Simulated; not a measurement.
# Monolayer T-ZrS2, strain +2 %: surface electronic structure, part 3 of 3

How far below the vacuum do the levels of monolayer T-ZrS2, strain +2 % lie, and where along the normal do they sit?

DFT, PBEsol, plane-wave PAW, scalar-relativistic; PAW set soft_1.

So far: The structure; Relaxing the atoms; Layer-resolved bands, DOS and potential.

## Step 3: Layer-resolved bands, DOS and potential (continued)

Shapes are the site's partial DOS without matrix elements, which overweights lines from ligand s bands. Table of intensity by emission energy less the core level's binding energy, zero at the valence-band maximum; read off at these points; values in % of the unpolarised maximum:

```
emission energy less the core level's binding energy (eV)  S K-beta  S K-beta, E along x  S K-beta, E along y  S K-beta, E along z  S L2,3  Zr L-beta2
                                                    -28.0     0.587                0.603                0.603                0.554   0.277       0.419
                                                    -27.0      1.16                 1.21                 1.21                 1.05   0.650       0.533
                                                    -26.0     0.847                0.907                0.907                0.727   0.408       0.517
                                                    -25.0     0.386                0.410                0.410                0.338   0.194       0.456
                                                    -24.0     0.232                0.243                0.243                0.211   0.154       0.446
                                                    -23.0     0.181                0.187                0.187                0.169   0.154       0.473
                                                    -22.0     0.163                0.167                0.167                0.155   0.172       0.522
                                                    -21.0     0.161                0.163                0.163                0.155   0.201       0.591
                                                    -20.0     0.166                0.169                0.169                0.162   0.246       0.686
                                                    -19.0     0.179                0.180                0.180                0.175   0.311       0.813
                                                    -18.0     0.197                0.198                0.198                0.194   0.409       0.990
                                                    -17.0     0.221                0.222                0.222                0.219   0.567        1.25
                                                    -16.0     0.253                0.253                0.253                0.254   0.842        1.65
                                                    -15.0     0.299                0.296                0.296                0.305    1.39        2.35
                                                    -14.0     0.368                0.357                0.357                0.391    2.77        3.78
                                                    -13.0     0.517                0.468                0.468                0.615    8.87        7.29
                                                    -12.0     0.890                0.736                0.736                 1.20    50.6        15.6
                                                    -11.0      1.03                0.885                0.885                 1.32    87.5        18.9
                                                    -10.0     0.876                0.852                0.852                0.925    13.5        10.6
                                                     -9.0      1.04                 1.06                 1.06                 1.00    3.53        6.54
                                                     -8.0      1.42                 1.47                 1.47                 1.32    1.66        5.94
                                                     -7.0      2.15                 2.26                 2.26                 1.95   0.978        7.31
                                                     -6.0      3.79                 4.04                 4.04                 3.28   0.665        11.5
                                                     -5.0      9.46                 10.5                 10.5                 7.42   0.563        23.4
                                                     -4.0      38.3                 42.5                 42.5                 30.0    1.83        55.5
                                                     -3.0      88.5                 95.2                 95.2                 74.9    4.15        94.6
                                                     -2.5      98.4                  103                  103                 90.1    3.72        99.7
                                                     -2.2      99.9                 99.5                 99.5                  101    4.24        95.5
                                                     -2.0      98.4                 96.0                 96.0                  103    4.51        89.9
                                                     -1.0      88.2                 84.7                 84.7                 95.3    1.95        50.8
                                                      0.0      39.8                 32.2                 32.2                 54.9   0.384        23.1
                                                      1.0      7.93                 7.05                 7.05                 9.69   0.149        10.7
```

Window up to 6.0 eV. Shell moments, by row:

```
element  shell  occupied states an atom  centre of occupied part (eV)  rms width of occupied part (eV)  centre up to the window's top (eV)  rms width up to the window's top (eV)
      S     3s                    1.738                        -10.91                            2.613                              -9.879                                  4.668
      S     3p                    4.564                        -2.287                            2.666                              -1.122                                  3.465
     Zr     5s                   0.5532                        -8.251                            4.839                              -6.072                                  6.395
     Zr     4p                     5.87                        -26.78                           0.1065                              -26.78                                 0.1065
     Zr    5p*                   0.2581                        -3.835                            3.727                               2.237                                  4.368
     Zr     4d                    2.714                        -3.834                            3.355                               1.286                                  3.922
```

Shapes are the site's partial DOS without matrix elements, which overweights lines from ligand s bands. Emission peaks, by row:

```
               line  energy (eV)  height (%)
           S K-beta        -2.22         100
S K-beta, E along x        -2.52       102.7
S K-beta, E along y        -2.52       102.7
S K-beta, E along z        -2.02       103.4
S K-beta, E along z      -0.8199       96.83
             S L2,3       -11.27         100
         Zr L-beta2       -11.32       19.79
         Zr L-beta2        -2.57         100
```

Recipe: projected DOS times atomic cross section and asymmetry factor (unpolarised light, 54.7° from the beam), occupied states only, Fermi edge at 77 K, a Lorentzian width of 0.2 eV growing by 0.05 eV per eV of binding energy, and a resolution of 0.2 eV. Each atom is damped by exp[−depth/(λ cos θ)], θ = 60° from the normal, λ from the universal curve. Curves are cut 10 eV under the photon energy, above any shell that the free atom's threshold puts out of reach, or at the lower edge of the window: 10.1 eV at 21.2 eV, 28.8 eV at 60 eV, 28.8 eV at 1486.7 eV, 28.8 eV at 2984.3 eV and 28.8 eV at 9251.7 eV. A star in tables and legends marks shells that hold the states left over by the projection (0.6 % of the filled ones), a stand-in for orbitals that the files don't project on. Matrix elements of the solid and inelastic losses aren't modelled, nor non-dipole terms, which matter above 3 keV.

Share of each shell in the spectrum's area (%), by photon energy:

```
shell  21.2 eV  60 eV  1486.7 eV  2984.3 eV  9251.7 eV
 S 3s      0.0   19.4       17.1       18.0       21.0
 S 3p     43.8   48.2       11.7        6.7        2.7
Zr 5s      0.0    0.4        0.6        0.9        1.9
Zr 4p      0.0   26.7       62.9       70.0       72.8
Zr 4d     56.0    5.3        7.6        4.3        1.4
```

Regions along c: top from 10.0 to 14.4 Å, middle from 8.4 to 9.6 Å.

States with weight above 0.08 nearest the zero at K of the zone, within the window kept, -4.2 to 5.0 eV (levels that the program groups as degenerate share a row):

```
E (eV)  weight, total  weight, top  weight, middle
 -3.21           2.00         0.56            0.40
 -3.08           1.00         0.33            0.12
 -1.70           2.00         0.54            0.58
 -1.46           1.00         0.39            0.06
  2.27           1.00         0.10            0.52
  3.21           2.00         0.24            1.16
```

States with weight above 0.08 nearest the zero at Γ of the zone, within the window kept, -4.2 to 5.0 eV (levels that the program groups as degenerate share a row):

```
E (eV)  weight, total  weight, top  weight, middle
 -3.64           1.00         0.25            0.37
 -2.72           2.00         0.40            0.69
 -0.71           1.00         0.29            0.18
  0.00           2.00         0.74            0.11
  1.64           2.00         0.17            1.08
  2.74           1.00         0.24            0.24
```

States with weight above 0.08 nearest the zero at M of the zone, within the window kept, -4.2 to 5.0 eV (levels that the program groups as degenerate share a row):

```
E (eV)  weight, total  weight, top  weight, middle
 -4.22           1.00         0.27            0.23
 -2.67           1.00         0.34            0.15
 -2.41           1.00         0.27            0.19
 -2.11           1.00         0.28            0.29
 -1.05           1.00         0.31            0.20
 -0.97           1.00         0.34            0.11
  1.27           1.00         0.21            0.32
  3.30           1.00         0.02            0.81
  3.53           1.00         0.05            0.66
```

The largest force component on a free atom is 0.043 eV/Å, a little over the usual target of 0.03 eV/Å.

## Step 4: Outcome

```json
{
  "ionisation potential": "6.51 eV",
  "electron affinity (Kohn–Sham)": "5.23 eV"
}
```

**Reading.** The valence top of monolayer T-ZrS2, strain +2 % lies 6.51 eV below the vacuum and the lowest empty level 5.23 eV. The gap on the path is indirect, from Γ to M. At 21.2 eV the valence spectrum has its highest listed peaks within 9.65 eV at 1.1 eV (S 3p), 2.3 eV (Zr 4d) and 3.1 eV (Zr 4d). At 1486.7 eV the valence spectrum has its highest listed peaks within 13 eV at 1.1 eV (S 3p), 2.3 eV (S 3p), 3.1 eV (S 3p) and 11.3 eV (S 3s), and the deeper Zr 4p line at 26.8 eV is higher still (without the spin–orbit splitting that a measurement shows). The shell named is the one with most of the intensity, cross sections included, not always the one with most states there. The strain counts from the parent's lattice, not from this functional's own. The affinity uses the Kohn–Sham gap, which is too small, so the true affinity is lower and the true ionisation potential usually higher.

Run times and hardware (ZrS2, 3 atoms, cutoff 420 eV), all on 4 threads of AMD EPYC (Zen 3), shared host:

| run | level | k-mesh | wall time |
| --- | --- | --- | --- |
| relaxation of atoms | PBEsol+D3(BJ) | 6×6×1 | 17 s |
| SCF, states at listed k-points and DOS | PBEsol | 12×12×1 | 18 s |

[Logs are printed without paths, hosts, clocks, repeated set-up lines and the standing remarks that a program may print on its own settings, such as how far it seeks lower states.]

[Hosts, paths, dates, database ids (printed as entryN), source tags and the programs' standing remarks are cut or masked in the printed files.]

[Maps of the electrostatic potential energy from the program leave out the sawtooth potential of an applied field or a dipole correction, so their vacuum need not be flat; work functions include it.]
